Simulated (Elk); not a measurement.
# Magnetic state of KTiS2 from several starts, part 2 of 2

Does KTiS2 prefer parallel or opposed moments, or none?

Elk 11.2.3 (patched build); PBE; all-electron APW+lo, Dirac cores, scalar-relativistic bands.

So far. Step 2 (Order 1, typed as ferro +): After 22 cycles the largest moment stands at 0.543 μB.

### 3. Run 2 (antiferro q=(0,0,1/2) +-)

An opposed order shows whether the pairs that it reverses prefer unlike signs.

The cell is doubled to 8 atoms to hold this order. Its mesh is chosen so that both cells sample the same points.

Input file elk.in:

```
tasks
  0

xctype
  20

rgkmax
  7.0

nempty
  12

swidth
  0.005

reducebf
  0.6

epsengy
  1e-05

maxscl
  100

lmaxi
  2

nrmtscf
  0.5

spinpol
  .true.

sppath
  './'

avec
  3.44881106782 1.99117199832 13.93064281268
  -3.44881106782 1.99117199832 13.93064281268
  0.00000000000 -7.96468799366 27.86128562536

atoms
  3
  'K.in'
  2
  0.8183310000 0.8183310000 0.4091655000   0.000000 0.000000 0.000000
  0.8183310000 0.8183310000 0.9091655000   0.000000 0.000000 0.000000
  'Ti.in'
  2
  0.9868010000 0.9868010000 0.4934005000   0.000000 0.000000 -0.150000
  0.9868010000 0.9868010000 0.9934005000   0.000000 0.000000 0.150000
  'S.in'
  4
  0.3821880000 0.3821880000 0.1910940000   0.000000 0.000000 0.000000
  0.3821880000 0.3821880000 0.6910940000   0.000000 0.000000 0.000000
  0.5906790000 0.5906790000 0.2953395000   0.000000 0.000000 0.000000
  0.5906790000 0.5906790000 0.7953395000   0.000000 0.000000 0.000000

ngridk
  6 6 3
```

On the command line:

```console
> OMP_NUM_THREADS=2 elk
```

Numbers of over 12 decimals in the logs are rounded to 6 here.

The program printed:

```text
┌─────────────────────────┐
│ Elk code version 11.2.3 │
└─────────────────────────┘

All units are atomic (Hartree, Bohr, etc.)

┌─────────────────────────────────────────────────┐
│ Ground-state run starting from atomic densities │
└─────────────────────────────────────────────────┘

Lattice vectors :
   3.448811068       1.991171998       13.93064281
  -3.448811068       1.991171998       13.93064281
   0.000000000      -7.964687994       27.86128563

Species : 1 (K)
 muffin-tin radius :    2.400000000
 atomic positions (lattice), magnetic fields (Cartesian) :
  1 :   0.00000000  0.00000000  0.00000000    0.00000000  0.00000000  0.00000000
  2 :   0.00000000  0.00000000  0.50000000    0.00000000  0.00000000  0.00000000

Species : 2 (Ti)
 muffin-tin radius :    2.400000000
 atomic positions (lattice), magnetic fields (Cartesian) :
  1 :   0.16847000  0.16847000  0.08423500    0.00000000  0.00000000 -0.15000000
  2 :   0.16847000  0.16847000  0.58423500    0.00000000  0.00000000  0.15000000

Species : 3 (S)
 muffin-tin radius :    2.200000000
 atomic positions (lattice), magnetic fields (Cartesian) :
  1 :   0.56385700  0.56385700  0.78192850    0.00000000  0.00000000  0.00000000
  2 :   0.56385700  0.56385700  0.28192850    0.00000000  0.00000000  0.00000000
  3 :   0.77234800  0.77234800  0.88617400    0.00000000  0.00000000  0.00000000
  4 :   0.77234800  0.77234800  0.38617400    0.00000000  0.00000000  0.00000000

Total number of atoms per unit cell :    8
Total muffin-tin volume :    410.0322956
 ratio of muffin-tin to unit cell volume :   0.3571802870

Spin treatment :
 spin-polarised
 global magnetic field (Cartesian) :    0.000000000       0.000000000       0.000000000
 collinear magnetisation in z-direction

Number of Bravais lattice symmetries :    4
Number of crystal symmetries         :    4
Crystal has no inversion symmetry
Complex Hermitian eigensolver will be used

k-point grid :      6     6     3
k-point offset :    0.000000000       0.000000000       0.000000000
k-point set is reduced with full crystal symmetry group
Total number of k-points :       63

Muffin-tin radius times maximum |G+k| :    7.000000000
 using average radius
Maximum |G+k| for APW functions       :    3.043478261
Maximum (1/2)|G+k|²                   :    4.631379962
Maximum |G| for potential and density :    12.00000000
Constant for pseudocharge density :    7
 order of it for each species :   14  14  14
 order of it for pair densities of each species (exact exchange by exxq0 0: 14) :   11  11   8
Radial integration step length :    1

G-vector grid sizes :     56    56   112
Number of G-vectors :    33535

Maximum angular momentum used for
 APW functions            :    8
 outer part of muffin-tin :    6

Number of empty states         :     96
Total number of valence states :    260
Total number of core states    :     80

Third-order local-orbitals added for an l without core states : T
Total number of local-orbitals :     72

Exchange-correlation functional :     20     0     0
 Perdew-Burke-Ernzerhof, Phys. Rev. Lett. 77, 3865 (1996)
 gradient requirement :    1
 generalised gradient approximation (GGA)

Smearing type :    3
 Fermi-Dirac
Smearing width :   0.5000000000E-02
Effective electronic temperature (K) :    1578.875124

Mixing type :    3
 Broyden mixing, J. Phys. A: Math. Gen. 17, L317 (1984)

Kohn-Sham potential initialised from atomic data

┌──────────────────────────────┐
│ Self-consistent loop started │
└──────────────────────────────┘

[... earlier loops left out ...]

┌──────────────────┐
│ Loop number : 21 │
└──────────────────┘

[key lines of the parts left out:]
total energy                :     -4509.0635125507
```

Wall time 16 min (2 threads of Arm Neoverse V2, shared host); peak memory 0.4 GiB.

The run was cut off at its time limit.

It was cut off while still iterating. More time helps where the residual falls; where it has stalled, the mixing must change.

After 20 loops the RMS change of the potential stands at 9e-06 Ha, and it does not fall steadily.

### 4. Start 3: no spin polarisation

This run holds no moments, which gives a state to set the others against.

Input file elk.in:

```
tasks
  0

xctype
  20

rgkmax
  7.0

nempty
  12

swidth
  0.005

epsengy
  1e-05

maxscl
  100

lmaxi
  2

nrmtscf
  0.5

sppath
  './'

avec
  3.44881106782 1.99117199832 13.93064281268
  -3.44881106782 1.99117199832 13.93064281268
  0.00000000000 -3.98234399683 13.93064281268

atoms
  3
  'K.in'
  1
  0.8183310000 0.8183310000 0.8183310000   0.000000 0.000000 0.000000
  'Ti.in'
  1
  0.9868010000 0.9868010000 0.9868010000   0.000000 0.000000 0.000000
  'S.in'
  2
  0.3821880000 0.3821880000 0.3821880000   0.000000 0.000000 0.000000
  0.5906790000 0.5906790000 0.5906790000   0.000000 0.000000 0.000000

ngridk
  6 6 6
```

On the command line:

```console
> OMP_NUM_THREADS=2 elk
```

The program printed:

```text
┌─────────────────────────┐
│ Elk code version 11.2.3 │
└─────────────────────────┘

All units are atomic (Hartree, Bohr, etc.)

┌─────────────────────────────────────────────────┐
│ Ground-state run starting from atomic densities │
└─────────────────────────────────────────────────┘

Lattice vectors :
   3.448811068       1.991171998       13.93064281
  -3.448811068       1.991171998       13.93064281
   0.000000000      -3.982343997       13.93064281

Species : 1 (K)
 muffin-tin radius :    2.400000000
[...]
species : 1 (K)
   atom 1                    :    17.63086793     ( -0.4616317789E-04)
  species : 2 (Ti)
   atom 1                    :    20.23557850     ( -0.4719393807E-04)
  species : 3 (S)
   atom 1                    :    14.59233069     ( -0.4234436743E-04)
   atom 2                    :    14.58145997     ( -0.4245755874E-04)
 total in muffin-tins        :    67.04023709
 total calculated charge     :    72.99937151
 total charge                :    73.00000000
 error                       :   0.6284903102E-03

┌──────────────────────────────┐
│ Self-consistent loop stopped │
└──────────────────────────────┘

Wrote STATE.OUT

[key lines of the parts left out:]
total energy                :     -2254.5319265971
```

The job ended after 45 s (2 threads; peak memory 0.13 GiB; 84 s of CPU time).

Read from the output:

| Item | Value |
| --- | --- |
| density of states at the Fermi level | 2.830 states/eV/cell |
| final state | non-magnetic (no spin polarisation) |

It lies 6.24 meV a seeded atom over the first start.

### 5. The states side by side

These are free energies at a smearing of 0.136 eV, so its entropy term is in the differences. They are divided by the number of seeded atoms, so that cells of unlike size compare. Wavevectors q in the names are fractions of the reciprocal vectors of the first run's cell.

Orders:

| start | final state | typed order kept | energy over the lowest (meV a seeded atom) | largest sphere moment (μB) | net moment (μB a primitive cell) | DOS at the Fermi level (states/eV a primitive cell) | mesh matched | CPU time (s) |
| --- | --- | --- | --- | --- | --- | --- | --- | --- |
| ferro + | ferromagnetic | yes | 0 | 0.543 | 0.6581 | 2.279 | yes | 340.1 |
| no spin polarisation | non-magnetic | - | 6.236 | 0 | 0 | 2.83 | yes | 84.39 |

### 6. Summary of results

| Property | Result |
| --- | --- |
| lower run | with moments |
| largest site moment | 0.543 μB |
| next state | non-magnetic, 6.24 meV a seeded atom higher |
| energy gained by spin polarisation | 6.24 meV a seeded atom |

No opposed order could be compared. The parallel start holds moments up to 0.543 μB. Spin polarisation gains little. 1 start gave no converged result and is missing from the ranking; when cut off, the typed pattern was already lost. No antiferromagnetic order was obtained, so the session says nothing on how the moments order. With a GGA and lmaxo under 10 this build's totals carry angular errors that reach some ten meV an atom in oxides, so smaller differences are in doubt.

[Logs and program files are shortened in this print: banners, set-up blocks, solver, clock and traceback lines can be left out without a mark of their own.]

[Logs are printed without paths, hosts, clocks, repeated set-up lines and the standing remarks that a program may print on its own settings, such as how far it seeks lower states.]

[Hosts, paths, dates, database ids (printed as entryN), source tags and the programs' standing remarks are cut or masked in the printed files.]

[Where a cell is said to come from a database of computed structures, the database is the Materials Project.]
